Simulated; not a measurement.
# The AlP/InP superlattice along [001]: levels across the interface

Aim: core levels and layer-resolved states across the AlP/InP superlattice along [001]. Spin–orbit coupling is left out of the bands throughout.

Main program and level: unnamed code; DFT, LDA, plane-wave PAW, scalar-relativistic; PAW set soft_1.

### Step 1. Set-up

The cell holds 16 atoms: 4 Al, 8 P and 4 In. Cell: a = 4.144 Å, b = 4.144 Å, c = 21.722 Å, α = 90.0°, β = 90.0°, γ = 90.0°. It derives from AlP and InP. How the cell was made: superlattice; lower half AlP; upper half InP; 8 atomic planes a side; in-plane lattice 5.861 Å as the cubic edge; in-plane lattice (Å): 5.861. The structure's axis is c.

### Step 2. Relaxing the atoms

Atoms near a foreign or missing neighbour move off the ideal sites, so they are relaxed first.

Contents of input.yaml:

```yaml
crystal:
  lattice:
    - [4.1443528445, 0.0, 0.0]
    - [0.0, 4.1443528445, 0.0]
    - [0.0, 0.0, 21.722]
  atoms:
    - { symbol: Al, position: [0.0, 0.0, 0.0] }
    - { symbol: P, position: [0.5, 0.0, 0.0575453457] }
    - { symbol: Al, position: [0.5, 0.5, 0.1150906915] }
    - { symbol: P, position: [0.0, 0.5, 0.1726360372] }
    - { symbol: Al, position: [0.0, 0.0, 0.2301813829] }
    - { symbol: P, position: [0.5, 0.0, 0.2877267287] }
    - { symbol: Al, position: [0.5, 0.5, 0.3452720744] }
    - { symbol: P, position: [0.0, 0.5, 0.4028174201] }
    - { symbol: In, position: [0.0, 0.0, 0.4603627659] }
    - { symbol: P, position: [0.5, 0.0, 0.5278174201] }
    - { symbol: In, position: [0.5, 0.5, 0.5952720744] }
    - { symbol: P, position: [0.0, 0.5, 0.6627267287] }
    - { symbol: In, position: [0.0, 0.0, 0.7301813829] }
    - { symbol: P, position: [0.5, 0.0, 0.7976360372] }
    - { symbol: In, position: [0.5, 0.5, 0.8650906915] }
    - { symbol: P, position: [0.0, 0.5, 0.9325453457] }
kpoints:
  mp_grid: { grid: [6, 6, 2] }
scf:
  occupations: { method: fermi_dirac, width: 0.02 }
  n_extra_bands: 16
hamiltonian:
  xc: lda
  pseudopotentials: { kind: paw, paw: { folder: soft_1 }, xc_functional: pbe }
output:
  forces: true
relax:
  f_tol: 0.03
  max_steps: 40
  cell: { fix: [a, b, angles] }
```

Command:

```
$ dft run input.yaml --threads 4 --pin off --max-ram 11264MiB --backend cpu --events-out ev --progress --plain --runs-dir out
```

Numbers of over 12 decimals in the logs are rounded to 6 here.

What it wrote:

```text
scf.n_extra_bands = 16 over 52 filled bands (N_el = 104.0): the run solves 68 bands
Engine: dft, x86_64-unknown-linux-gnu
Pseudopotentials: kind: paw
Pseudopotential: Al, paw, valence charge 3, recommended cutoff 420 eV (normal), soft_1/Al.paw
Pseudopotential: P, paw, valence charge 5, recommended cutoff 420 eV (normal), soft_1/P.paw
Pseudopotential: In, paw, valence charge 13, recommended cutoff 420 eV (normal), soft_1/In.paw
Functional definition: SPW92
  exchange = slater_x
  correlation = pw_c
Crystal: 16 atoms, lattice volume = 373.090 Å³
Basis set: ecut = 420 eV, 7249 PW (Γ)
Bands: 68, of which v1, the nominal top of the filled ones, is band 52 counted from 1 (51 counted from 0)
Symmetry: 4 space group operations
Space group: Pmm2 (ITA 25), of the structure as read, at distance tolerance 7.2e-5 Å
k-points: 32 of 72
Non-local potential: Al, projectors of the file, l = 0: 2, l = 1: 2, l = 2: 1
Non-local potential: P, projectors of the file, l = 0: 2, l = 1: 2, l = 2: 1
Non-local potential: In, projectors of the file, l = 0: 2, l = 1: 2, l = 2: 2, l = 3: 1
PAW form: soft (Blöchl's): semilocal exchange-correlation on the pseudo side does not see the compensation charge
PAW frozen core: Al, regenerated for the run's functional, and the local potential with it (the file was generated under x = pbe(κ = 0.804, μ = 0.219515), c = pbe(β = 0.066725))
PAW frozen core: P, regenerated for the run's functional, and the local potential with it (the file was generated under x = pbe(κ = 0.804, μ = 0.219515), c = pbe(β = 0.066725))
PAW frozen core: In, regenerated for the run's functional, and the local potential with it (the file was generated under x = pbe(κ = 0.804, μ = 0.219515), c = pbe(β = 0.066725))
PAW one-centre angular grid: Al, 110 points (default); XC on 64 Gauss nodes
PAW one-centre angular grid: P, 110 points (default); XC on 64 Gauss nodes
PAW one-centre angular grid: In, 590 points (default); XC on 64 Gauss nodes
Initial density: superposition of atomic densities (chi_scale 0.1, normalization cell, long waves kept (reshape's long-wave potential 0.49 eV rms))
Initial wavefunctions: pseudopotential atomic-orbital guess
Functional: x = slater, c = lda
SCF iter   1: F=—  HF=-29696.039404 eV  |F-HF|=—  |Δ(HF+E_count)|=         —  Δρ=3.68e-2  dr2=8.17e0  ethr=3.10e-3  ⟨swp⟩=9.8  Hψ=11570  notcnv=0  defer=22
preconditioner: auto → Resta (q_TF=auto, 2.205 Å⁻¹)  ε∞=3.8  [insulator: Δε(μ)=1.262 eV  Ē_g=11.729 eV  σ=0.020 eV  W_gap=1.00  n_scr=70 (ndim 8)  ℏωp=19.6 eV  f_vac=0.000  D(μ)=0.00/eV (n_scr^D=0)  ε∞_Penn≈3.8]
SCF iter   2: F=—  HF=-29694.167147 eV  |F-HF|=—  |Δ(HF+E_count)|=    1.87e0  Δρ=2.02e-2  dr2=2.11e0  ethr=3.10e-3  ⟨swp⟩=2.4  Hψ=3461  notcnv=0  defer=274
SCF iter   3: F=—  HF=-29693.584909 eV  |F-HF|=—  |Δ(HF+E_count)|=   5.82e-1  Δρ=2.60e-3  dr2=3.28e-2  ethr=2.03e-3  ⟨swp⟩=3.1  Hψ=3138  notcnv=0  defer=274
SCF iter   4: F=—  HF=-29693.584881 eV  |F-HF|=—  |Δ(HF+E_count)|=   2.78e-5  Δρ=8.01e-4  dr2=2.96e-3  ethr=3.15e-5  ⟨swp⟩=3.2  Hψ=4617  notcnv=0  defer=269
SCF iter   5: F=—  HF=-29693.584845 eV  |F-HF|=—  |Δ(HF+E_count)|=   3.56e-5  Δρ=2.48e-4  dr2=2.45e-4  ethr=2.85e-6  ⟨swp⟩=2.0  Hψ=3584  notcnv=0  defer=269
SCF iter   6: F=—  HF=-29693.584930 eV  |F-HF|=—  |Δ(HF+E_count)|=   8.48e-5  Δρ=3.43e-5  dr2=5.82e-6  ethr=2.35e-7  ⟨swp⟩=3.0  Hψ=3678  notcnv=0  defer=269
SCF iter   7: F=—  HF=-29693.585044 eV  |F-HF|=—  |Δ(HF+E_count)|=   1.14e-4  Δρ=6.91e-6  dr2=5.51e-7  ethr=5.59e-9  ⟨swp⟩=2.1  Hψ=3566  notcnv=0  defer=269
SCF iter   8: F=-29693.585044 eV  HF=-29693.585044 eV  |F-HF|=2.09e-8  |Δ(HF+E_count)|=   3.86e-8  Δρ=2.27e-6  dr2=3.27e-8  ethr=9.62e-11  ⟨swp⟩=5.8  Hψ=7936  notcnv=0
SCF 1 converged in 8 iterations: F = -29693.585044 eV  dr2 = 3.27e-8
  greatest PAW one-centre occupation: 0.982 electrons in one spin orbital (limit 2), on the In atom at site 14 (counted from 0), in its partial waves of l = 2
relax step   1: F+E_penalty+E_count = -29693.58504429 eV  Δ(F+E_penalty+E_count) = +0.000e0 eV  max|allowed force component| = 1.414e0 eV/Å  Δτ_max = 0.0000 Å  P = -3.236 GPa  Ω = 373.090 Å³  fix = [a, b, alpha, beta, gamma]  reactions: a -4.652, b -3.951 GPa  (8 SCF iters, dr2 threshold 1.00e-7 eV, accepted)
Crystal: 16 atoms, lattice volume = 367.294 Å³
Basis set: ecut = 420 eV, 7135 PW (Γ)
Initial density: handed on by an earlier stage of this run
Initial wavefunctions: those handed on with the density
iter 1 solved again at ethr=3.12e-4 eV; its pass at ethr=3.10e-3 eV (dr2=3.24e-1 eV) is discarded
SCF iter   1: F=—  HF=-29693.967868 eV  |F-HF|=—  |Δ(HF+E_count)|=         —  Δρ=9.58e-3  dr2=3.35e-1  ethr=3.12e-4  ⟨swp⟩=3.8  Hψ=12952  notcnv=0  defer=3
preconditioner: auto → Resta (q_TF=auto, 2.211 Å⁻¹)  ε∞=3.9  [insulator: Δε(μ)=0.759 eV  Ē_g=11.623 eV  σ=0.020 eV  W_gap=1.00  n_scr=70 (ndim 8)  ℏωp=19.8 eV  f_vac=0.000  D(μ)=0.00/eV (n_scr^D=0)  ε∞_Penn≈3.9]
SCF iter   2: F=—  HF=-29693.910863 eV  |F-HF|=—  |Δ(HF+E_count)|=   5.70e-2  Δρ=5.01e-3  dr2=7.76e-2  ethr=3.12e-4  ⟨swp⟩=3.8  Hψ=2858  notcnv=0  defer=6
SCF iter   3: F=—  HF=-29693.895290 eV  |F-HF|=—  |Δ(HF+E_count)|=   1.56e-2  Δρ=7.00e-4  dr2=2.79e-3  ethr=7.46e-5  ⟨swp⟩=4.4  Hψ=3900  notcnv=0  defer=21
SCF iter   4: F=—  HF=-29693.895118 eV  |F-HF|=—  |Δ(HF+E_count)|=   1.73e-4  Δρ=1.37e-4  dr2=1.85e-4  ethr=2.68e-6  ⟨swp⟩=2.8  Hψ=3415  notcnv=0  defer=26
SCF iter   5: F=—  HF=-29693.895188 eV  |F-HF|=—  |Δ(HF+E_count)|=   7.00e-5  Δρ=4.81e-5  dr2=9.20e-6  ethr=1.78e-7  ⟨swp⟩=2.1  Hψ=3795  notcnv=0  defer=26
SCF iter   6: F=-29693.895188 eV  HF=-29693.895188 eV  |F-HF|=6.29e-7  |Δ(HF+E_count)|=   6.14e-7  Δρ=1.44e-5  dr2=9.06e-7  ethr=1.54e-9  ⟨swp⟩=6.2  Hψ=8470  notcnv=0
SCF 2 converged in 6 iterations: F = -29693.895188 eV  dr2 = 9.06e-7
  greatest PAW one-centre occupation: 0.982 electrons in one spin orbital (limit 2), on the In atom at site 8 (counted from 0), in its partial waves of l = 2
relax step   2: F+E_penalty+E_count = -29693.89518765 eV  Δ(F+E_penalty+E_count) = -3.101e-1 eV  max|allowed force component| = 3.965e-1 eV/Å  Δτ_max = 0.1627 Å  P = -2.543 GPa  Ω = 367.294 Å³  energy of the carried Pulay correction = +5.551e-4 eV  fix = [a, b, alpha, beta, gamma]  reactions: a -3.955, b -3.780 GPa  (6 SCF iters, dr2 threshold 1.60e-6 eV, accepted)
Crystal: 16 atoms, lattice volume = 367.604 Å³
Basis set: ecut = 420 eV, 7143 PW (Γ)
iter 1 solved again at ethr=1.04e-5 eV; its pass at ethr=3.10e-3 eV (dr2=1.08e-2 eV) is discarded
[...]
SCF iter   5: F=-29693.912637 eV  HF=-29693.912637 eV  |F-HF|=1.73e-9  |Δ(HF+E_count)|=   1.08e-6  Δρ=9.13e-6  dr2=3.33e-7  ethr=7.72e-9  ⟨swp⟩=2.6  Hψ=3757  notcnv=0
SCF iter   6: F=-29693.912637 eV  HF=-29693.912637 eV  |F-HF|=1.71e-8  |Δ(HF+E_count)|=   5.06e-8  Δρ=2.35e-6  dr2=2.55e-8  ethr=3.20e-10  ⟨swp⟩=2.8  Hψ=7874  notcnv=0
SCF 3 converged in 6 iterations: F = -29693.912637 eV  dr2 = 2.55e-8
  greatest PAW one-centre occupation: 0.982 electrons in one spin orbital (limit 2), on the In atom at site 12 (counted from 0), in its partial waves of l = 2
relax step   3: F+E_penalty+E_count = -29693.91263659 eV  Δ(F+E_penalty+E_count) = -1.745e-2 eV  max|allowed force component| = 2.912e-2 eV/Å  Δτ_max = 0.0576 Å  P = -2.610 GPa  Ω = 367.604 Å³  energy of the carried Pulay correction = +5.252e-4 eV  fix = [a, b, alpha, beta, gamma]  reactions: a -3.940, b -3.920 GPa  (6 SCF iters, dr2 threshold 1.60e-6 eV, accepted)
Initial wavefunctions: pseudopotential atomic-orbital guess (no wavefunctions were taken with the density)
iter 1 solved again at ethr=1.35e-6 eV; its pass at ethr=3.10e-3 eV (dr2=1.40e-3 eV) is discarded
SCF iter   1: F=—  HF=-29693.911988 eV  |F-HF|=—  |Δ(HF+E_count)|=         —  Δρ=1.28e-5  dr2=1.15e-7  ethr=1.35e-6  ⟨swp⟩=4.2  Hψ=17719  notcnv=0
eigensolver tolerance schedule: the retry pair's looser diagonalisation over-reported the residual by 12211.52 of it (diagonalisation noise at an unbounded share of the residual, at the tolerance the schedule requests for it); recorded, not acted on — ethr = c·dr2/N_el stays at c = 1.0e-1
preconditioner: auto → Resta (q_TF=auto, 2.211 Å⁻¹)  ε∞=3.9  [insulator: Δε(μ)=0.793 eV  Ē_g=11.642 eV  σ=0.020 eV  W_gap=1.00  n_scr=70 (ndim 8)  ℏωp=19.8 eV  f_vac=0.000  D(μ)=0.00/eV (n_scr^D=0)  ε∞_Penn≈3.9]
SCF iter   2: F=—  HF=-29693.912170 eV  |F-HF|=—  |Δ(HF+E_count)|=   1.82e-4  Δρ=6.24e-6  dr2=2.96e-8  ethr=1.10e-10  ⟨swp⟩=4.2  Hψ=6046  notcnv=0
SCF iter   3: F=—  HF=-29693.912170 eV  |F-HF|=—  |Δ(HF+E_count)|=   2.21e-8  Δρ=1.65e-6  dr2=2.53e-9  ethr=2.84e-11  ⟨swp⟩=2.3  Hψ=3164  notcnv=0
iter 4 did not close the SCF: its close was put off for the readings that it lacked (scf_convergence_deferred on its scf_iter line)
SCF iter   4: F=-29693.912170 eV  HF=-29693.912170 eV  |F-HF|=0.00e0  |Δ(HF+E_count)|=   1.44e-9  Δρ=1.74e-7  dr2=1.38e-10  ethr=2.43e-12  ⟨swp⟩=2.1  Hψ=3181  notcnv=0
iter 5 did not close the SCF: its close was put off for the readings that it lacked (scf_convergence_deferred on its scf_iter line)
SCF iter   5: F=-29693.912170 eV  HF=-29693.912170 eV  |F-HF|=1.82e-11  |Δ(HF+E_count)|=  7.28e-12  Δρ=5.95e-8  dr2=1.91e-11  ethr=1.00e-12  ⟨swp⟩=1.2  Hψ=2202  notcnv=0
iter 6 did not close the SCF: its close was put off for the readings that it lacked (scf_convergence_deferred on its scf_iter line)
SCF iter   6: F=-29693.912170 eV  HF=-29693.912170 eV  |F-HF|=1.09e-11  |Δ(HF+E_count)|=  3.64e-12  Δρ=1.24e-8  dr2=7.84e-13  ethr=1.00e-12  ⟨swp⟩=1.1  Hψ=2199  notcnv=0
iter 7 did not close the SCF: its close was put off for the readings that it lacked (scf_convergence_deferred on its scf_iter line)
SCF iter   7: F=-29693.912170 eV  HF=-29693.912170 eV  |F-HF|=7.28e-12  |Δ(HF+E_count)|=  3.64e-12  Δρ=4.66e-9  dr2=9.74e-14  ethr=1.00e-12  ⟨swp⟩=1.2  Hψ=2204  notcnv=0
SCF iter   8: F=-29693.912170 eV  HF=-29693.912170 eV  |F-HF|=7.28e-12  |Δ(HF+E_count)|=  7.28e-12  Δρ=1.66e-9  dr2=1.15e-14  ethr=1.00e-12  ⟨swp⟩=2.2  Hψ=5434  notcnv=0
SCF 4 converged in 8 iterations: F = -29693.912170 eV  dr2 = 1.15e-14
relax step   4: F+E_penalty+E_count = -29693.91217005 eV  Δ(F+E_penalty+E_count) = +4.665e-4 eV  max|allowed force component| = 2.914e-2 eV/Å  Δτ_max = 0.0000 Å  P = -2.611 GPa  Ω = 367.604 Å³  fix = [a, b, alpha, beta, gamma]  reactions: a -3.941, b -3.921 GPa  stress off target by 2.78e-2 GPa on what of the cell is left free  SCF on the basis re-selected at this cell (its energy is not comparable with the rows above)  (8 SCF iters)
basis re-selected at this cell: Δ(F+E_penalty+E_count) = +4.665e-4 eV, ΔP = -0.002 GPa vs the last step (what re-selecting the basis moved, of the pressure what is left beyond the Pulay correction that the steps carried, after the strain that the cell walked since its last selection, with what the two solves' SCF thresholds leave and, on support functions, any second-order correction that the steps lacked; it is no measure of the basis error at this ecutwfc). The dense FFT grid was sized anew with the basis: this SCF ran on 30×30×144 points, the steps before it on 30×30×150, so part of this shift can come from that change (see relax.cell in the input reference). [rest of the remark cut]
SCF converged after 8 iterations
Free energy (F): -29693.912170 eV
Harris-Foulkes:  -29693.912170 eV  (|F-HF|=7.28e-12)
Internal energy: -29693.912170 eV  (E = F + TS)
E sigma→0 (E₀):  -29693.912170 eV
Fermi energy:    6.398649 eV
--- Per-component energies (eV) ---
  E_band       = -239.196555
  E_kinetic    = 1518.038591
  E_local      = -10663.037363  (includes V_loc(G=0)·N_el)
  E_nonlocal   = 1631.845443
  E_hartree    = 4720.366586
  E_xc         = -1292.579101
  E_vxc        = -967.220694  (∫ρ·V_xc dr)
  E_paw        = -22294.513861  (= ΣΔE_a)
  E_vpaw       = -1199.556025  (= ΣTr[D̂ρ^β])
  E_aug_tail   = 0.000318  (compensation charges beyond the density's cutoff)
  E_ewald      = -3316.332601
  E_core_change = 2.299818  (= ΣΔE_core)
  E_smearing   = -0.000000  (= −TS)
  E_closure    = -0.000000  (closes the sum)
  Σ components = -29693.912170   (vs F -29693.912170, Δ=0.00e0)
--- Forces (eV/Å), atoms counted from 1 ---
  atom   1  Al     0.00000000     0.00000000    -0.01660165
  atom   2  P      0.00000000     0.00000000     0.00013403
  atom   3  Al     0.00000000     0.00000000     0.01356002
  atom   4  P      0.00000000     0.00000000    -0.00540542
  atom   5  Al     0.00000000     0.00000000     0.00970600
  atom   6  P      0.00000000     0.00000000    -0.00584801
  atom   7  Al     0.00000000     0.00000000     0.00792014
  atom   8  P      0.00000000     0.00000000     0.00181531
  atom   9  In     0.00000000     0.00000000     0.00863978
  atom  10  P      0.00000000     0.00000000    -0.02913706
  atom  11  In     0.00000000     0.00000000     0.01173190
  atom  12  P      0.00000000     0.00000000    -0.00299956
  atom  13  In     0.00000000     0.00000000     0.00014329
  atom  14  P      0.00000000     0.00000000     0.00778606
  atom  15  In     0.00000000     0.00000000    -0.00933239
  atom  16  P      0.00000000     0.00000000     0.00789143
  max |Σ_I F_I| component: 3.87e-6 eV/Å
--- Stress (GPa, compression-positive) ---
       -3.941052       0.000000       0.000000
        0.000000      -3.920705       0.000000
        0.000000       0.000000       0.027793
  P = ⅓ Tr σ = -2.6113 GPa (-26.113 kbar)
--- Relaxed structure (3 steps of the walk, 3 accepted, 1 SCFs on fresh bases) ---
  F+E_penalty+E_count = -29693.91217005 eV   max|allowed force component| = 2.914e-2 eV/Å   (the final SCF, on the basis selected at the relaxed cell)
  cell:  # Å, volume = 367.6038 Å³
    - [4.1443528445, 0.0, 0.0]
    - [0.0, 4.1443528445, 0.0]
    - [0.0, 0.0, 21.402598]
  atoms:
    - { symbol: Al, position: [0.0, 0.0, -0.00484188] }
    - { symbol: P, position: [0.5, 0.0, 0.052519] }
    - { symbol: Al, position: [0.5, 0.5, 0.109982] }
    - { symbol: P, position: [0.0, 0.5, 0.167585] }
    - { symbol: Al, position: [0.0, 0.0, 0.225128] }
    - { symbol: P, position: [0.5, 0.0, 0.282741] }
    - { symbol: Al, position: [0.5, 0.5, 0.340185] }
    - { symbol: P, position: [0.0, 0.5, 0.396827] }
    - { symbol: In, position: [0.0, 0.0, 0.465074] }
    - { symbol: P, position: [0.5, 0.0, 0.532775] }
    - { symbol: In, position: [0.5, 0.5, 0.600201] }
    - { symbol: P, position: [0.0, 0.5, 0.667755] }
    - { symbol: In, position: [0.0, 0.0, 0.735270] }
    - { symbol: P, position: [0.5, 0.0, 0.802783] }
    - { symbol: In, position: [0.5, 0.5, 0.870380] }
    - { symbol: P, position: [0.0, 0.5, 0.938540] }
```

Run time: 53 s. Hardware: 4 threads of Intel Xeon Platinum 8259CL at 2.50GHz (Skylake/Cascade Lake), shared host; peak memory 1.1 GiB; 3.5 min of CPU time.

Relaxation path:

```csv
step,energy less that of the first step (eV),largest force component (eV/Å),pressure (GPa),volume (Å³)
1,0.0000,1.4140,-3.24,373.09
2,-0.3101,0.3965,-2.54,367.29
3,-0.3276,0.0291,-2.61,367.60
4*,-0.3271,0.0291,-2.61,367.60
```

Relaxation steps marked * repeat the geometry before them on a plane-wave basis chosen anew for their cell, so energy and pressure can jump there.

Forces are held to the 4 operations that the run works with; a distortion that breaks them can't arise in this run.

```csv
cell as run,before,after,change
a (Å),4.144,4.144,+0.0 %
b (Å),4.144,4.144,+0.0 %
c (Å),21.722,21.403,-1.5 %
volume (Å³/atom),23.32,22.98,-1.5 %
```

The atoms that moved most (Å, as changes of fractional coordinates times the final cell):

```
atom     dx     dy      dz  length
 P16  0.000  0.000   0.128   0.128
  P8  0.000  0.000  -0.128   0.128
In15  0.000  0.000   0.113   0.113
 P14  0.000  0.000   0.110   0.110
 Al3  0.000  0.000  -0.109   0.109
In13  0.000  0.000   0.109   0.109
 Al7  0.000  0.000  -0.109   0.109
 Al5  0.000  0.000  -0.108   0.108
```

Numbers from this step:

```yaml
free_energy: -29693.9122 eV
fermi_energy: 6.399 eV
gap_by_band_count: 0.7929 eV
symmetry_operations: 4
pressure: -2.611 GPa
```

The relaxation ends with a largest force component of 0.029 eV/Å.

[end of part 1 of 4]

[Logs are printed without paths, hosts, clocks, repeated set-up lines and the standing remarks that a program may print on its own settings, such as how far it seeks lower states.]

[Hosts, paths, dates, database ids (printed as entryN), source tags and the programs' standing remarks are cut or masked in the printed files.]

[Maps of the electrostatic potential energy from the program leave out the sawtooth potential of an applied field or a dipole correction, so their vacuum need not be flat; work functions include it.]
